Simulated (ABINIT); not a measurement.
# A GW chain in ABINIT: LiTaO3 (R3c)

Wanted: ground state, empty states, screening and self-energy for LiTaO3 (R3c).

Calculated with ABINIT 10.8.3; LDA and many-body steps on it, plane waves.

This is a report of a sequence of runs, with most program output left out.

## 1. Set-up

Symmetry: R3c, No. 161, trigonal system. Conventional cell: a = 5.154 Å, b = 5.154 Å, c = 13.783 Å, α = 90.00°, β = 90.00°, γ = 120.00°. Nearest to Li lie 6 O at 2.04 to 2.31 Å. Ta has 6 O at 1.91 to 2.07 Å nearest. Nearest to O lie 2 Ta at 1.91 to 2.07 Å and 2 Li at 2.04 to 2.31 Å. Farther neighbours and most contacts between anions are not listed.

The cell and positions come from the Crystallography Open Database and are kept as given unless a step says otherwise. Spin-orbit coupling is left out unless a step names it.

## 2. Ground state

This step: ABINIT 10.8.3; DFT, LDA, plane waves, norm-conserving pseudopotentials.

The ground-state density comes first.

run.abi reads:

```
acell 3*1.0 Angstrom
rprim 
  2.576999999999 1.487831643701 4.594333333300
  -2.576999999999 1.487831643701 4.594333333300
  -0.000000000000 -2.975663287402 4.594333333300
ntypat 3
znucl 3 73 8
natom 10
typat 1 1 2 2 3 3 3 3 3 3
xred 
  0.280800000000 0.280800000000 0.280800000000
  0.780800000000 0.780800000000 0.780800000000
  0.000900000000 0.000900000000 0.000900000000
  0.500900000000 0.500900000000 0.500900000000
  0.119270000000 0.363700000000 0.726430000000
  0.726430000000 0.119270000000 0.363700000000
  0.363700000000 0.726430000000 0.119270000000
  0.226430000000 0.863700000000 0.619270000000
  0.863700000000 0.619270000000 0.226430000000
  0.619270000000 0.226430000000 0.863700000000
pp_dirpath "pseudos"
pseudos "Li.upf, Ta.upf, O.upf"
ecut 36
ngkpt 6 6 6
nshiftk 1
shiftk 0 0 0
kptopt 1
chksymbreak 0
nband 43
occopt 1
tolvrs 1e-10
nstep 60
prtwf 0
optforces 0
optstress 0
indata_prefix "in"
outdata_prefix "out"
tmpdata_prefix "tmp"
```

On the command line:

```
OMP_NUM_THREADS=1 mpirun -n 4 abinit run.abi > log
```

Wall time 3.3 min (4 MPI ranks of Arm Neoverse V1, shared host); peak memory 0.59 GiB; 13 min of CPU time.

Numbers from this step:

| Item | Value |
| --- | --- |
| total energy | -6644.0503 eV |
| gap | 3.796 eV |
| k of the valence top | 0.1667, 0.1667, 0.1667 |
| k of the conduction bottom | 0, 0, 0 |
| least direct gap | 3.817 eV |

The gap is indirect, with the least direct gap 0.02 eV higher.

## 3. Bands along the symmetry lines

Levels along a band path, at the cheap level, show where the edges lie and whether the meshes to come will hold them.

Changes to run.abi since step 2:

```diff
@@ -23,14 +23,45 @@
 ecut 36
-ngkpt 6 6 6
-nshiftk 1
-shiftk 0 0 0
-kptopt 1
-chksymbreak 0
-nband 43
-occopt 1
-tolvrs 1e-10
-nstep 60
+iscf -2
+irdden 1
+kptopt 0
+nkpt 31
+kpt 
+  0.00000000 0.00000000 0.00000000
+  -0.12500000 -0.12500000 -0.12500000
+  -0.25000000 -0.25000000 -0.25000000
+  -0.37500000 -0.37500000 -0.37500000
+  -0.50000000 -0.50000000 -0.50000000
+  -0.50000000 -0.43414546 -0.56585454
+  -0.50000000 -0.36829091 -0.63170909
+  -0.50000000 -0.30243636 -0.69756363
+  -0.50000000 -0.23658182 -0.76341818
+  -0.23658182 0.23658182 -0.50000000
+  -0.17743636 0.17743636 -0.50000000
+  -0.11829091 0.11829091 -0.50000000
+  -0.05914546 0.05914546 -0.50000000
+  0.00000000 0.00000000 -0.50000000
+  0.00000000 0.00000000 -0.37500000
+  0.00000000 0.00000000 -0.25000000
+  0.00000000 0.00000000 -0.12500000
+  0.00000000 0.00000000 0.00000000
+  0.00000000 0.09207273 -0.09207273
+  0.00000000 0.18414546 -0.18414546
+  0.00000000 0.27621818 -0.27621818
+  -0.00000000 0.36829091 -0.36829091
+  -0.36829091 0.00000000 -0.63170909
+  -0.40121818 0.00000000 -0.59878182
+  -0.43414546 0.00000000 -0.56585454
+  -0.46707273 0.00000000 -0.53292727
+  -0.50000000 0.00000000 -0.50000000
+  -0.37500000 0.00000000 -0.37500000
+  -0.25000000 0.00000000 -0.25000000
+  -0.12500000 0.00000000 -0.12500000
+  0.00000000 0.00000000 0.00000000
+istwfk *1
+nband 41
+nbdbuf 2
+tolwfr 1e-08
+nstep 40
 prtwf 0
-optforces 0
-optstress 0
+prtvol 0
 indata_prefix "in"
```

Run time: 80 s. Hardware: 4 MPI ranks; peak memory 0.47 GiB; 5.3 min of CPU time.

This step gave:

| Property | Result |
| --- | --- |
| gap | 3.798 eV |
| k of the valence top | -0.125, -0.125, -0.125 |
| k of the conduction bottom | 0, 0, 0 |
| least direct gap | 3.817 eV |

The gap is 3.798 eV, +0.002 eV from the run before at this level.

Electronic bands along the path, in eV, zero at the top of the highest filled band:

| point | band 31 | band 32 | band 33 | band 34 | band 35 | band 36 | band 37 | band 38 |
| --- | --- | --- | --- | --- | --- | --- | --- | --- |
| Γ | -0.49 | -0.38 | -0.02 | -0.02 | 3.80 | 3.80 | 4.15 | 5.88 |
| halfway | -0.53 | -0.53 | -0.02 | -0.02 | 4.42 | 4.42 | 4.46 | 5.98 |
| T | -0.30 | -0.30 | -0.30 | -0.30 | 5.17 | 5.17 | 5.47 | 5.47 |
| halfway | -0.58 | -0.58 | -0.29 | -0.29 | 4.76 | 4.76 | 5.35 | 5.35 |
| H2 | -0.70 | -0.70 | -0.31 | -0.31 | 4.37 | 4.37 | 5.22 | 5.22 |
| jump to H0 | -0.70 | -0.70 | -0.31 | -0.31 | 4.37 | 4.37 | 5.22 | 5.22 |
| halfway | -0.48 | -0.48 | -0.21 | -0.21 | 4.36 | 4.36 | 5.28 | 5.28 |
| L | -0.35 | -0.35 | -0.24 | -0.24 | 4.60 | 4.60 | 5.27 | 5.27 |
| halfway | -0.41 | -0.36 | -0.18 | -0.07 | 4.08 | 4.11 | 4.53 | 5.78 |
| Γ | -0.49 | -0.38 | -0.02 | -0.02 | 3.80 | 3.80 | 4.15 | 5.88 |
| halfway | -0.45 | -0.35 | -0.29 | -0.03 | 4.13 | 4.40 | 4.55 | 5.47 |
| S0 | -0.84 | -0.52 | -0.44 | -0.15 | 4.00 | 4.53 | 5.20 | 5.26 |
| jump to S2 | -0.84 | -0.52 | -0.44 | -0.15 | 4.00 | 4.53 | 5.20 | 5.26 |
| halfway | -0.85 | -0.65 | -0.42 | -0.20 | 3.87 | 4.52 | 5.16 | 5.22 |
| F | -0.89 | -0.58 | -0.45 | -0.26 | 3.86 | 4.51 | 5.12 | 5.19 |
| halfway | -0.58 | -0.40 | -0.21 | -0.10 | 3.89 | 4.52 | 4.71 | 5.32 |
| Γ | -0.49 | -0.38 | -0.02 | -0.02 | 3.80 | 3.80 | 4.15 | 5.88 |

## 4. Empty states on the mesh, 2×2×2 mesh, 114 bands

The sums over transitions need many empty states on a uniform mesh; this step solves for them.

run.abi reads:

```
acell 3*1.0 Angstrom
rprim 
  2.576999999999 1.487831643701 4.594333333300
  -2.576999999999 1.487831643701 4.594333333300
  -0.000000000000 -2.975663287402 4.594333333300
ntypat 3
znucl 3 73 8
natom 10
typat 1 1 2 2 3 3 3 3 3 3
xred 
  0.280800000000 0.280800000000 0.280800000000
  0.780800000000 0.780800000000 0.780800000000
  0.000900000000 0.000900000000 0.000900000000
  0.500900000000 0.500900000000 0.500900000000
  0.119270000000 0.363700000000 0.726430000000
  0.726430000000 0.119270000000 0.363700000000
  0.363700000000 0.726430000000 0.119270000000
  0.226430000000 0.863700000000 0.619270000000
  0.863700000000 0.619270000000 0.226430000000
  0.619270000000 0.226430000000 0.863700000000
pp_dirpath "pseudos"
pseudos "Li.upf, Ta.upf, O.upf"
ecut 36
ngkpt 2 2 2
nshiftk 1
shiftk 0 0 0
kptopt 1
chksymbreak 0
iscf -2
irdden 1
istwfk *1
nband 114
nbdbuf 10
tolwfr 1e-09
nstep 60
prtvol 0
indata_prefix "in"
outdata_prefix "out"
tmpdata_prefix "tmp"
```

Wall time 38 s (4 MPI ranks); peak memory 0.41 GiB.

This step gave:

```yaml
gap: 3.817 eV
k_of_the_valence_top: 0, 0, 0
k_of_the_conduction_bottom: 0, 0, 0
least_direct_gap: 3.817 eV
k_points_computed: 4
lowest_point_of_the_top_converged_band_above_the_valence_top: 38.36 eV
```

On this mesh the gap is 3.817 eV.

## 5. Screening, 2×2×2 mesh, 104 bands, screening to 106.1 eV

The RPA dielectric matrix is built and inverted for each q.

This step: RPA screening on LDA, plane waves, norm-conserving pseudopotentials.

Changes to run.abi since step 4:

```diff
@@ -28,10 +28,11 @@
 chksymbreak 0
-iscf -2
-irdden 1
 istwfk *1
-nband 114
-nbdbuf 10
-tolwfr 1e-09
-nstep 60
-prtvol 0
+occopt 1
+irdwfk 1
+optdriver 3
+nband 104
+ecuteps 3.9
+inclvkb 2
+awtr 1
+symchi 1
 indata_prefix "in"
```

Run time: 41 s. Hardware: 4 MPI ranks; peak memory 1.7 GiB.

This step gave:

- ε∞ with local fields, on this mesh, along the program's q direction: 5.261
- the same without local fields: 5.675
- plasma frequency: 29.78 eV
- plane waves in the screening matrix: 277

Local fields lower ε∞ by 7 %. On a Γ-centred mesh this coarse the value itself is usually too large, while a short band sum pulls it down.

## 6. Self-energy, 2×2×2 mesh, 104 bands, screening to 106.1 eV

The self-energy is evaluated for the states that the input lists, and the levels follow from it, in one-shot runs by the linearised quasiparticle equation.

This step: G0W0 on LDA, plane waves, norm-conserving pseudopotentials.

Changes to run.abi since step 5:

```diff
@@ -31,8 +31,15 @@
 irdwfk 1
-optdriver 3
+optdriver 4
 nband 104
+gwcalctyp 0
+ecutsigx 36
+symsigma 1
+nkptgw 1
+kptgw 
+  0.0000000000 0.0000000000 0.0000000000
+bdgw 
+  33 36
 ecuteps 3.9
-inclvkb 2
-awtr 1
-symchi 1
+irdscr 1
+ppmodel 1
 indata_prefix "in"
```

Elapsed: 5.6 s, on 4 MPI ranks; peak memory 0.84 GiB; 22 s of CPU time.

This step gave:

* G0W0 gap on the points computed: 5.889 eV
* starting gap on the mesh: 3.817 eV
* k of the valence top: 0, 0, 0
* k of the conduction bottom: 0, 0, 0
* Z at the valence top: 0.785
* Z at the conduction bottom: 0.834
* least direct G0W0 gap on the computed points: 5.889 eV

The gap on the mesh goes from 3.82 eV to 5.89 eV, a correction of +2.07 eV. The start differs from the 3.80 eV found before because the two sample other k points.

Limits: finite bands, cutoff and mesh; no spin-orbit coupling; coarse k mesh. v1 is the top filled band, c1 the lowest empty one. The levels before and after the correction (eV, zero at the valence-band top of each column):

|  | conduction bottom | valence top |
| --- | --- | --- |
| Kohn-Sham | 3.82 | 0.00 |
| G0W0 | 5.89 | 0.00 |

|  | level | energy (eV) |
| --- | --- | --- |
| Kohn-Sham | Γ v2-v1 | 0.000 |
| Kohn-Sham | Γ c1-c2 | 3.817 |
| G0W0 | Γ v2-v1 | 0.000 |
| G0W0 | Γ c1-c2 | 5.889 |

## 7. Where the time went

Times are wall times on 4 MPI ranks of Arm Neoverse V1, shared host, good to a factor of about two.

| step | time | share | memory (GiB) |
| --- | --- | --- | --- |
| ground state | 3.3 min | 55 % | 0.59 |
| bands along the symmetry lines | 80 s | 22 % | 0.47 |
| empty states on the mesh | 38 s | 10 % | 0.41 |
| screening | 41 s | 11 % | 1.7 |
| self-energy | 5.6 s | 2 % | 0.84 |

## 8. Outcome

| Item | Value |
| --- | --- |
| LDA gap | 3.80 eV, indirect (only 21 meV under the direct gap) |
| G0W0 gap on the mesh | 5.89 eV |
| G0W0 gap over the zone (rigid shift) | 5.87 eV |
| GW settings | 2×2×2 mesh, 104 bands, screening to 106.1 eV, Godby-Needs plasmon pole |
| known limits | not at the basis limit; no spin-orbit coupling; coarse k mesh |

What this shows: G0W0 moves the gap on the mesh from 3.82 eV to 5.89 eV (+2.07 eV), with Z of 0.79 and 0.83 at the edges. The mesh misses the band edges by 0.02 eV in all; a rigid shift gives 5.87 eV for the zone. Local fields lower the RPA ε∞ on this mesh from 5.67 to 5.26; a Γ-centred mesh this coarse tends to raise both, most where the direct gap is narrow, while a short band sum lowers them. Only 1 of the mesh's irreducible points was corrected, so a valley elsewhere could overtake. The dearest step here is «ground state». Bands and cutoff are finite, so the gap is not at the basis limit. The miss can reach some tenths of an eV and take either sign; the mesh is an error of its own. In the G0W0 run levels were corrected at 1 k point alone, so a gap called «on the mesh» is the least over those, and an edge elsewhere would be missed. The 2×2×2 mesh is coarse for this cell, which bears on the long-range parts of exchange and screening. The many-body steps are scalar-relativistic: spin-orbit coupling is not in them.

[Paths, hosts, dates, memory and timing lines, banners, echoed tables and standing remarks are left out of the program output.]

[Logs are printed without paths, hosts, clocks, repeated set-up lines and the standing remarks that a program may print on its own settings, such as how far it seeks lower states.]

[Runs of the session that timed out or met a known fault of the program may be left out.]

[Hosts, paths, dates, database ids (printed as entryN), source tags and the programs' standing remarks are cut or masked in the printed files.]

[G0W0 gaps are taken among the corrected bands and points alone; a level outside them can change the order at an edge.]

[Where the unnamed code stands beside ABINIT at settings called matched, ABINIT's density can come from a denser mesh and the files from another edition; pairs whose starting gaps differed by over 0.03 eV were left out, so agreement reads better than it is.]
